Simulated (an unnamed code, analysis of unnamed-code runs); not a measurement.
# A hop of Br in CsBr (Pm-3m), charge +1, part 3 of 4

How high is the barrier when Br changes place in CsBr (Pm-3m)? The case: V_Br hop (4.2 Å), charge +1, in a cell of 54 host atoms with 1 Br taken out.

unnamed code; plane-wave PAW DFT, PBEsol; nudged elastic band between two relaxed defect structures at fixed charge in a uniform background; PAW set soft_1.

So far, barrier forward (eV): step 4 (nudged elastic band, charge +1) 0.406.

### 5. Single point at the start point, PBEsol, denser k-mesh

Three single points on a mesh of more k-points (start, top, end) test the sampling. The start is shown; top and end are run alike.

This step: plane-wave PAW DFT, PBEsol; single point of a defect supercell on a structure of the PBEsol path; PAW set soft_1.

File qp1.start.mesh/input.yaml:

```yaml
crystal:
  lattice:
    - [12.72793179, 0.0, 0.0]
    - [0.0, 12.72793179, 0.0]
    - [0.0, 0.0, 12.72793179]
  atoms:
    - { symbol: Cs, position: [-0.0002502, 0.00012203, -0.00013738] }
    - { symbol: Br, position: [0.16569834, 0.16609331, 0.16581576] }
[... 7 atom lines left out ...]
    - { symbol: Br, position: [0.17951291, 0.50020085, 0.49990291] }
[... 15 atom lines left out ...]
    - { symbol: Br, position: [0.49970941, 0.50016349, 0.17953954] }
[... 2 atom lines left out ...]
    - { symbol: Br, position: [0.49971837, 0.5002016, 0.82016096] }
[... 1 atom line left out ...]
    - { symbol: Br, position: [0.49973394, 0.83366901, 0.16639625] }
    - { symbol: Cs, position: [0.32516274, 0.67473991, 0.32527321] }
    - { symbol: Br, position: [0.49971703, 0.82042299, 0.4998544] }
    - { symbol: Cs, position: [0.3251125, 0.6748249, 0.67450692] }
    - { symbol: Br, position: [0.49972063, 0.83367032, 0.83334564] }
[... 9 atom lines left out ...]
    - { symbol: Br, position: [0.81991165, 0.5001972, 0.49985856] }
[... 4 atom lines left out ...]
    - { symbol: Cs, position: [0.67433308, 0.6748045, 0.32521634] }
    - { symbol: Br, position: [0.83320056, 0.8336572, 0.49987999] }
    - { symbol: Cs, position: [0.67429929, 0.67476182, 0.67444562] }
    - { symbol: Br, position: [0.83372363, 0.83421167, 0.83392216] }
total_charge: 1
basis:
  ecutwfc: 420
  xc_grid: 2
hamiltonian:
  xc: pbesol
  pseudopotentials: { kind: paw, paw: { folder: soft_1 }, xc_functional: pbe }
kpoints:
  mp_grid: { grid: [2, 2, 2], shift: [0.5, 0.5, 0.5] }
scf:
  occupations: { method: fixed }
  max_iter: 150
output:
  forces: true
  eigenvalues: true
checkpoint:
  write: "../qp1.start.mesh.run"
  compress: false
  write_wavefunctions: false
  write_every: 100000
```

Launch:

```bash
> dft run input.yaml --threads 4 --pin off --max-ram 8478MiB --backend cpu --events-out ev --progress --plain --runs-dir out
```

Numbers of over 12 decimals in the logs are rounded to 6 here.

What it wrote:

```text
[...]
Crystal: 53 atoms, lattice volume = 2061.928 Å³
Basis set: ecut = 420 eV, 40339 PW (Γ), exchange–correlation on 180×180×180 points (8 copies of the dense FFT grid, shifted against one another)
Bands: 265, of which v1, the nominal top of the filled ones, is band 212 counted from 1 (211 counted from 0)
Symmetry: 1 space group operations
[...]
k-points: 4 of 8 (time reversal used)
[...]
SCF iter   1: F=—  HF=-222081.103511 eV  |F-HF|=—  |Δ(HF+E_count)|=         —  Δρ=2.88e-2  dr2=3.43e1  ethr=3.10e-3  ⟨swp⟩=5.0  Hψ=3356  notcnv=0  defer=196
[...]
SCF iter   3: F=—  HF=-222068.036485 eV  |F-HF|=—  |Δ(HF+E_count)|=    1.57e0  Δρ=3.02e-3  dr2=3.40e-1  ethr=9.88e-4  ⟨swp⟩=3.0  Hψ=1760  notcnv=0  defer=124
[...]
E sigma→0 (E₀):  -222068.030932 eV
Fermi energy:    3.125444 eV
[...]
--- Forces (eV/Å), atoms counted from 1 ---
  atom   1  Cs    -0.00041264     0.00056826     0.00005091
  atom   2  Br    -0.00018023     0.00056856     0.00050396
  [... 7 atoms left out ...]
  atom  10  Br     0.00341364    -0.00030754    -0.00006457
  [... 15 atoms left out ...]
  atom  26  Br     0.00022402     0.00025718     0.00480696
  [... 2 atoms left out ...]
  atom  29  Br     0.00010243    -0.00011437    -0.00440678
  [... 2 atoms left out ...]
  atom  32  Cs     0.00108526    -0.00117621     0.00148709
  atom  33  Br     0.00017210    -0.00379335     0.00030507
  atom  34  Cs     0.00154729    -0.00189620    -0.00178309
  [... 10 atoms left out ...]
  atom  45  Br    -0.00336701    -0.00022124     0.00031738
  [... 4 atoms left out ...]
  atom  50  Cs    -0.00163859    -0.00169974     0.00179897
  atom  51  Br     0.00134984     0.00151777    -0.00010346
  atom  52  Cs    -0.00120112    -0.00091650    -0.00115973
  [... 1 atom left out ...]
  max |Σ_I F_I| component: 1.00e-6 eV/Å
--- Band table (eV) ---
[...]
[... further k-points left out ...]
[key lines of the parts left out:]
SCF converged after 9 iterations
Free energy (F): -222068.030932 eV
```

Run time: 2 min. Hardware: 4 threads of Arm Neoverse V1, shared host; peak memory 5.3 GiB.

Read from the output:

```yaml
free_energy: -222068.0309 eV
```

### 6. Barrier from single points, PBEsol, denser k-mesh

Analysis of the runs above: barrier from PBEsol single points on the PBEsol path; PAW set soft_1.

It gives:

```yaml
barrier_forward: 0.4064 eV
barrier_backward: 0.4064 eV
end_less_start: 1.16e-5 eV
```

This gives 0.406 eV against the band's 0.406 eV (backward 0.406 against 0.406 eV). This mesh holds only the band's own point and its sign variants, so it tests the average over those and no finer sampling.

### 7. Single point at the start point, r2SCAN

Three single points with a meta-GGA, at its higher cutoff of 500 eV, show what it does to the barrier on the path found. The start is shown; top and end are run alike.

This step: plane-wave PAW DFT, r2SCAN; single point of a defect supercell on a structure of the PBEsol path; PAW set soft_1.

qp1.start.r2scan/input.yaml, as its differences from qp1.start.mesh/input.yaml of step 5:

```diff
@@ -29,9 +29,9 @@
 basis:
-  ecutwfc: 420
+  ecutwfc: 500
   xc_grid: 2
 hamiltonian:
-  xc: pbesol
-  pseudopotentials: { kind: paw, paw: { folder: soft_1 }, xc_functional: pbe }
+  xc: r2scan
+  pseudopotentials: { kind: paw, paw: { folder: soft_1 } }
 kpoints:
-  mp_grid: { grid: [2, 2, 2], shift: [0.5, 0.5, 0.5] }
+  mp_grid: { grid: [1, 1, 1], shift: [0.25, 0.25, 0.25] }
 scf:
@@ -43,3 +43,3 @@
 checkpoint:
-  write: "../qp1.start.mesh.run"
+  write: "../qp1.start.r2scan.run"
   compress: false
```

What it wrote:

```text
[...]
Crystal: 53 atoms, lattice volume = 2061.928 Å³
Basis set: ecut = 500 eV, 52299 PW (Γ), exchange–correlation on 192×192×192 points (8 copies of the dense FFT grid, shifted against one another)
Bands: 265, of which v1, the nominal top of the filled ones, is band 212 counted from 1 (211 counted from 0)
Symmetry: 1 space group operations
[...]
k-points: 1
[...]
SCF iter   1: F=—  HF=-226258.348733 eV  |F-HF|=—  |Δ(HF+E_count)|=         —  Δρ=2.48e-2  dr2=2.24e1  dr2_τ=1.67e-1  ethr=3.10e-3  ⟨swp⟩=5.0  Hψ=839  notcnv=0  defer=50
[...]
SCF iter   9: F=-226249.990127 eV  HF=-226249.990127 eV  |F-HF|=6.02e-9  |Δ(HF+E_count)|=   3.65e-7  Δρ=4.37e-7  dr2=4.66e-9  dr2_τ=6.21e-10  ethr=2.36e-11  ⟨swp⟩=22.0  Hψ=1853  notcnv=0
SCF 1 converged in 9 iterations: F = -226249.990127 eV  dr2 = 4.66e-9
[...]
SCF converged after 9 iterations
Free energy (F): -226249.990127 eV
[...]
Internal energy: -226249.990127 eV  (E = F + TS)
E sigma→0 (E₀):  -226249.990127 eV
Fermi energy:    2.893647 eV
[...]
--- Forces (eV/Å), atoms counted from 1 ---
  atom   1  Cs    -0.00008325     0.00054140     0.00037047
  atom   2  Br    -0.01002018    -0.00944461    -0.00932590
  [... 7 atoms left out ...]
  atom  10  Br    -0.01349557    -0.00048219    -0.00002356
  [... 15 atoms left out ...]
  atom  26  Br     0.00044603     0.00020889    -0.01171350
  [... 2 atoms left out ...]
  atom  29  Br     0.00023292    -0.00018866     0.01234607
  [... 2 atoms left out ...]
  atom  32  Cs     0.03402885    -0.03402946     0.03440264
  atom  33  Br     0.00038804     0.01302932     0.00050937
  atom  34  Cs     0.03453325    -0.03493937    -0.03465010
  [... 10 atoms left out ...]
  atom  45  Br     0.01366737    -0.00035582     0.00049439
  [... 4 atoms left out ...]
  atom  50  Cs    -0.03455940    -0.03467953     0.03473327
  atom  51  Br     0.00692843     0.00681664    -0.00001019
  atom  52  Cs    -0.03394026    -0.03367295    -0.03378228
  [... 1 atom left out ...]
  max |Σ_I F_I| component: 1.39e-2 eV/Å
--- Band table (eV) ---
[...]
```

Wall time 51 s (4 threads); peak memory 4 GiB.

Numbers from this step:

```
free energy : -226249.9901 eV
```

### 8. Barrier from single points, r2SCAN

Analysis of the runs above: barrier from r2SCAN single points on the PBEsol path; PAW set soft_1.

It gives:

```
barrier forward  : 0.5587 eV
barrier backward : 0.5588 eV
end less start   : -4.05e-5 eV
```

This gives 0.559 eV against the band's 0.406 eV.

### 9. Single point at the start point, HSE06

A whole band with exact exchange would cost too much, so three single points on the path found stand in. The start is shown; top and end are run alike.

This step: plane-wave PAW DFT, HSE06; single point of a defect supercell on a structure of the PBEsol path; PAW set soft_1.

qp1.start.hse06/input.yaml, as its differences from qp1.start.r2scan/input.yaml of step 7:

```diff
@@ -29,6 +29,6 @@
 basis:
-  ecutwfc: 500
+  ecutwfc: 420
   xc_grid: 2
 hamiltonian:
-  xc: r2scan
+  xc: hse06
   pseudopotentials: { kind: paw, paw: { folder: soft_1 } }
@@ -43,3 +43,3 @@
 checkpoint:
-  write: "../qp1.start.r2scan.run"
+  write: "../qp1.start.hse06.run"
   compress: false
```

What it wrote:

```text
[... repeated set-up lines and file paths are left out, and long positions are rounded to six places ...]
Warning: kpoints.mp_grid.shift: disabling space-group detection — at a shift other than 0 and half a step a hybrid functional's run that is held to the crystal's symmetry can end above its lowest state, and by default nothing tells of it, so the full k-mesh [...]
Engine: dft, aarch64-unknown-linux-gnu
Pseudopotentials: kind: paw
Pseudopotential: Cs, paw, valence charge 9, recommended cutoff 420 eV (normal), soft_1/Cs.paw
Pseudopotential: Br, paw, valence charge 7, recommended cutoff 420 eV (normal), soft_1/Br.paw
Functional definition: HSE06
  parameter a = 0.25
  parameter omega = 0.11/bohr
  exchange = pbe_x - a*pbe_x_sr(omega) + a*exact_x_sr(omega)
  correlation = pbe_c
davidson cushion auto → on  (no smearing: the cushion is to keep the highest requested band from converging to the state above it; pin scf.eigensolver.cushion to override)
Crystal: 53 atoms, lattice volume = 2061.928 Å³
[...]
Frozen-core exchange: fock
SCF iter   1: F=—  HF=-225761.757043 eV  |F-HF|=—  |Δ(HF+E_count)|=         —  Δρ=2.46e-3  dr2=1.30e-1  ethr=7.83e-7  ⟨swp⟩=12.0  Hψ=1804  notcnv=0
SCF iter   2: F=—  HF=-225761.717975 eV  |F-HF|=—  |Δ(HF+E_count)|=   3.91e-2  Δρ=9.89e-4  dr2=1.71e-2  ethr=7.83e-7  ⟨swp⟩=7.0  Hψ=1049  notcnv=0
SCF iter   3: F=—  HF=-225761.778845 eV  |F-HF|=—  |Δ(HF+E_count)|=   6.09e-2  Δρ=2.80e-4  dr2=2.55e-3  ethr=7.83e-7  ⟨swp⟩=5.0  Hψ=980  notcnv=0
SCF iter   4: F=—  HF=-225761.778030 eV  |F-HF|=—  |Δ(HF+E_count)|=   8.14e-4  Δρ=4.80e-5  dr2=1.53e-4  ethr=5.71e-7  ⟨swp⟩=4.0  Hψ=751  notcnv=0
SCF iter   5: F=—  HF=-225761.778639 eV  |F-HF|=—  |Δ(HF+E_count)|=   6.09e-4  Δρ=2.98e-5  dr2=2.99e-5  ethr=2.46e-8  ⟨swp⟩=6.0  Hψ=1010  notcnv=0
SCF iter   6: F=-225761.778630 eV  HF=-225761.778634 eV  |F-HF|=4.55e-6  |Δ(HF+E_count)|=   4.59e-6  Δρ=9.03e-6  dr2=2.02e-6  ethr=6.79e-9  ⟨swp⟩=5.0  Hψ=765  notcnv=0
SCF 2 stopped early in 6 iterations: F = -225761.778630 eV  dr2 = 2.02e-6
  Residual-converged pass: ⟨swp⟩=4.0  Hψ=804  notcnv=0  max |occ|·‖R‖ = 6.1e-6 eV (tolerance 6.7e-6 eV)  dr2=2.05e-6  dr2_onsite=1.34e-7  max |Δocc| = 0.0e0
```

The job ended after 5.5 min (4 threads; peak memory 4.3 GiB).

The run was cut off at its time limit.

[end of part 3 of 4]

[Logs are printed without paths, hosts, clocks, repeated set-up lines and the standing remarks that a program may print on its own settings, such as how far it seeks lower states.]

[Hosts, paths, dates, database ids (printed as entryN), source tags and the programs' standing remarks are cut or masked in the printed files.]
